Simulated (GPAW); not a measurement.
# Optical response of PbSe (Clausthalite), part 2 of 2

Wanted: where PbSe (Clausthalite) starts to absorb, how strongly, and its refractive index.

GPAW 26.7.0; DFT, PBE, plane-wave PAW (GPAW data sets), scalar-relativistic, RPA, optical limit.

So far. Step 2 (Ground state): There is a gap, 0.24 eV on this mesh (points off the mesh can give less), so no carriers' term is needed.

### 4. Dielectric function, RPA

Transitions between filled and empty bands, summed over the zone, give the optical response, so mesh, band count and broadening shape it.

The induced potential is part of this response.

This step: DFT, PBE, plane-wave PAW (GPAW data sets), scalar-relativistic, RPA, optical limit (GPAW 26.7.0).

df.py reads:

```python
from gpaw.response.df import DielectricFunction

df = DielectricFunction('full.gpw', frequencies={'type': 'nonlinear', 'domega0': 0.03, 'omega2': 8},
                        ecut=50,
                        eta=0.15,
                        nbands=38,
                        txt='df.txt')
for direction in ['x']:
    df.get_dielectric_function(xc='RPA', direction=direction, filename=f'df_{direction}.csv')
```

The run is started by

```sh
$ OMP_NUM_THREADS=1 python df.py
```

The program printed:

```text
Using integrator: PointIntegrator
NonLinearFrequencyDescriptor(from 0.000 to 49.845 eV, 465 points)
Nonperiodic BCs:  [False False False]
Using integrator: PointIntegrator
NonLinearFrequencyDescriptor(from 0.000 to 49.845 eV, 465 points)
Nonperiodic BCs:  [False False False]

Calculating chi0 body with:
    Ground state adapter containing:
    Number of spins: 1
    Number of kpoints: 1000
    Number of irreducible kpoints: 47
    Number of completely occupied states: 10
    Number of partially occupied states: 10

    Linear response parametrization:
    q_c: [0.0, 0.0, 0.0]
    Number of frequency points: 465
    Planewave cutoff: 50.0
    Number of bands: 38
    Number of planewaves: 59
    Broadening (eta): 0.15

Integrating chi0 body.

Symmetries of q_c:
    Direct symmetries (Uq -> q): 48
    Indirect symmetries (TUq -> q): 0
In total 48 allowed symmetries.

47 groups of equivalent kpoints. 95.3% reduction.

Integral kind: spectral function

Calculating chi0 optical extensions with:
    Ground state adapter containing:
    Number of spins: 1
    Number of kpoints: 1000
    Number of irreducible kpoints: 47
    Number of completely occupied states: 10
    Number of partially occupied states: 10

    Linear response parametrization:
    Number of frequency points: 465
    Planewave cutoff: 50.0
    Number of bands: 38
    Number of planewaves: 59
    Broadening (eta): 0.15
Integrating chi0 head and wings.

Symmetries of q_c:
    Direct symmetries (Uq -> q): 48
    Indirect symmetries (TUq -> q): 0
In total 48 allowed symmetries.

47 groups of equivalent kpoints. 95.3% reduction.

Integral kind: spectral function wings
```

The job ended after 21 s (1 thread of Arm Neoverse N1, shared host; peak memory 0.3 GiB).

Read-outs, printed or worked out from the files:

```
electronic dielectric constant ε∞, mean over x, y and z (by symmetry where fewer were run) : 27.40
```

Some rows of df_x.csv (energy; Re and Im without local fields; Re and Im with them):

```text
0.000000, 29.189474, -0.000000, 27.400599, -0.000000
0.460735, 20.177591, 3.103563, 18.440933, 3.034439
0.943989, 25.892161, 3.151176, 23.807059, 2.915057
1.451455, 25.950858, 11.887645, 23.740083, 11.117419
1.984998, 33.287208, 23.463780, 30.129005, 20.666185
2.546682, -11.522785, 39.527854, -9.182160, 38.565457
3.138794, -2.901358, 20.344231, -2.498552, 18.623256
3.763875, -11.900678, 12.992933, -10.968408, 13.290585
4.424758, -5.645976, 5.256502, -5.645941, 4.999397
5.124608, -3.230585, 3.849682, -3.377252, 3.588126
5.866977, -1.713475, 2.815414, -2.110358, 2.497798
6.655862, -0.553046, 2.932059, -1.026207, 2.321887
7.495775, -0.009640, 3.390328, -0.354401, 2.316636
8.391833, -1.155468, 3.204541, -0.771334, 2.405361
9.349861, -1.152066, 2.220768, -0.905498, 1.673179
10.376517, -0.988394, 1.767781, -0.542119, 1.264236
11.479449, -0.719200, 1.492898, -0.178708, 1.131107
12.667487, -0.639240, 0.964049, -0.181522, 0.914227
13.950874, -0.340093, 0.532083, -0.183157, 0.585230
```

Sum at mesh points, not converged in k; values under the direct gap are tails of Lorentzian lines. Table of Im ε, E ∥ x by photon energy; read off at these points:

photon energy (eV), Im ε, E ∥ x and a bar:
```
     0.00        0.0 
     0.24        7.9 #####
     0.50        2.6 ##
     1.00        3.6 ##
     1.50       11.1 #######
     2.00       21.2 #############
     2.39       50.2 ##############################
     2.50       43.5 ##########################
     3.00       16.5 ##########
     3.50       17.5 ##########
     4.00        7.0 ####
     4.50        5.0 ###
     5.00        3.5 ##
     5.50        3.0 ##
     6.00        2.4 #
     6.50        2.4 #
     7.00        2.6 ##
     7.50        2.3 #
     8.00        2.8 ##
     8.50        2.5 #
     9.00        2.0 #
     9.50        1.6 #
    10.00        1.7 #
    10.50        1.3 #
    11.00        1.3 #
    11.50        1.2 #
    12.00        1.1 #
    12.50        1.0 #
    13.00        1.1 #
    13.50        0.9 #
```

Sum at mesh points, not converged in k. The reflectivity at normal incidence, E ∥ x by photon energy; read off at these points:

| photon energy (eV) | reflectivity at normal incidence, E ∥ x (%) |
| --- | --- |
| 0.00 | 46.1 |
| 0.50 | 39.3 |
| 1.00 | 44.5 |
| 1.50 | 46.2 |
| 2.00 | 53.1 |
| 2.50 | 67.3 |
| 2.59 | 67.8 |
| 3.00 | 55.3 |
| 3.50 | 60.0 |
| 3.94 | 71.5 |
| 4.00 | 70.7 |
| 4.50 | 60.6 |
| 5.00 | 56.8 |
| 5.50 | 51.3 |
| 6.00 | 44.7 |
| 6.50 | 36.7 |
| 7.00 | 32.1 |
| 7.50 | 25.2 |
| 8.00 | 29.7 |
| 8.50 | 32.0 |
| 8.70 | 35.0 |
| 9.00 | 33.1 |
| 9.50 | 31.4 |
| 10.00 | 31.3 |
| 10.17 | 34.3 |
| 10.50 | 27.6 |
| 11.00 | 27.1 |
| 11.50 | 21.4 |
| 12.00 | 25.7 |
| 12.50 | 24.1 |
| 13.00 | 23.1 |
| 13.50 | 30.8 |
| 13.69 | 34.3 |

Sum at mesh points, not converged in k; values under the direct gap are tails of Lorentzian lines. Table of loss function −Im 1/ε at q → 0, E ∥ x by energy loss; read off at these points:

```
energy loss (eV)  loss function −Im 1/ε at q → 0, E ∥ x
            0.00                                      0
            0.50                                0.00714
            1.00                                0.00580
            1.50                                 0.0164
            2.00                                 0.0157
            2.50                                 0.0226
            3.00                                 0.0579
            3.50                                 0.0500
            4.00                                 0.0518
            4.50                                 0.0967
            5.00                                  0.136
            5.50                                  0.181
            6.00                                  0.262
            6.50                                  0.334
            7.00                                  0.340
            7.50                                  0.421
            8.00                                  0.339
            8.50                                  0.357
            9.00                                  0.420
            9.50                                  0.528
           10.00                                  0.496
           10.50                                  0.672
           11.00                                  0.693
           11.40                                  0.912
           11.50                                  0.845
           12.00                                  0.860
           12.50                                  0.972
           12.67                                   1.05
           13.00                                  0.891
           13.50                                  0.928
```

Sum at mesh points, not converged in k; values under the direct gap are tails of Lorentzian lines. Im ε, E ∥ x against photon energy; read off at these points:

```
photon energy (eV)  without local fields  with local fields
             0.000                     0                  0
             0.250                  8.07               7.95
             0.500                  2.64               2.57
             0.750                  2.02               1.89
             1.000                  3.90               3.60
             1.250                  9.65               8.97
             1.500                  11.9               11.1
             1.750                  13.1               11.9
             2.000                  24.1               21.2
             2.250                  46.3               40.1
             2.356                  54.9               49.5
             2.394                  54.7               50.2
             2.500                  45.2               43.5
             2.750                  22.7               22.0
             3.000                  17.8               16.5
             3.250                  20.1               18.6
             3.500                  18.5               17.5
             3.750                  13.4               13.6
             4.000                  6.97               7.00
             4.250                  6.10               5.93
             4.500                  5.28               4.99
             4.750                  4.37               4.29
             5.000                  3.76               3.52
             5.250                  3.66               3.45
             5.500                  3.30               3.05
             5.750                  2.90               2.65
             6.000                  2.76               2.40
             6.250                  3.07               2.59
             6.500                  2.87               2.36
             6.750                  2.98               2.31
             7.000                  3.41               2.64
             7.250                  3.01               2.19
             7.500                  3.40               2.32
             7.750                  4.12               2.83
             8.000                  3.85               2.79
             8.250                  3.16               2.44
             8.500                  3.19               2.49
             8.750                  2.61               2.12
             9.000                  2.58               1.97
             9.250                  2.36               1.81
             9.500                  2.27               1.57
             9.750                  2.36               1.63
            10.000                  2.07               1.69
            10.250                  1.74               1.31
            10.500                  1.79               1.32
            10.750                  1.66               1.29
            11.000                  1.62               1.29
            11.250                  1.23               1.09
            11.500                  1.50               1.16
            11.750                  1.29               1.21
            12.000                  1.15               1.06
            12.250                  1.05               1.03
            12.500                 0.977              0.963
            12.750                 0.984              0.935
            13.000                 0.877               1.07
            13.250                 0.744              0.969
            13.500                 0.595              0.868
            13.750                 0.511              0.593
```

From ε follow the optical constants at some laser and lamp lines:

```
wavelength (nm)     n      k  R (%)     1/α
           1064  5.15  0.722   46.3  117 nm
            800  4.99  1.116   46.2   57 nm
            532  5.99  4.005   63.1   11 nm
            450  2.73  3.994   63.4  9.0 nm
            405  2.74  3.132   53.9   10 nm
            365  2.54  3.442   58.3  8.4 nm
            248  0.84  2.095   56.8  9.4 nm
```

Below the direct gap, k and the depth come from the tails of the Lorentzian lines, not from transitions.

### 5. Summary of results

```yaml
electronic_dielectric_constant_eps_infinity_mean_over_x_y_and_z_by_symmetry_where_fewer_were_run_rpa: 27.4
```

What this shows: At this level (PBE, RPA) PbSe has ε∞ = 27.4 and n = 4.69 at 1550 nm. On the mesh the gap is 0.24 eV and the least direct gap 0.24 eV. Local fields change the static value along x from 29.19 to 27.40 (-6 %). Excitons and phonon-assisted transitions are missing; PBE gaps are as a rule too small, which pulls the onset down and ε∞ up, while the missing spin-orbit coupling works the other way with such heavy atoms. Spin-orbit coupling is left out although heavy atoms are present. The gap is small and seen on the mesh alone; bands may touch between the points, and no carriers' term was added. The sum runs over mesh points 0.18 Å⁻¹ apart with no interpolation, so peaks are partly noise of the mesh; over so small a direct gap single mesh points weigh heavily, so ε∞, n and their changes from run to run can be far off.

[Machine, clock and banner lines and Python warnings are left out of the logs.]

[Logs are printed without paths, hosts, clocks, repeated set-up lines and the standing remarks that a program may print on its own settings, such as how far it seeks lower states.]

[Hosts, paths, dates, database ids (printed as entryN), source tags and the programs' standing remarks are cut or masked in the printed files.]
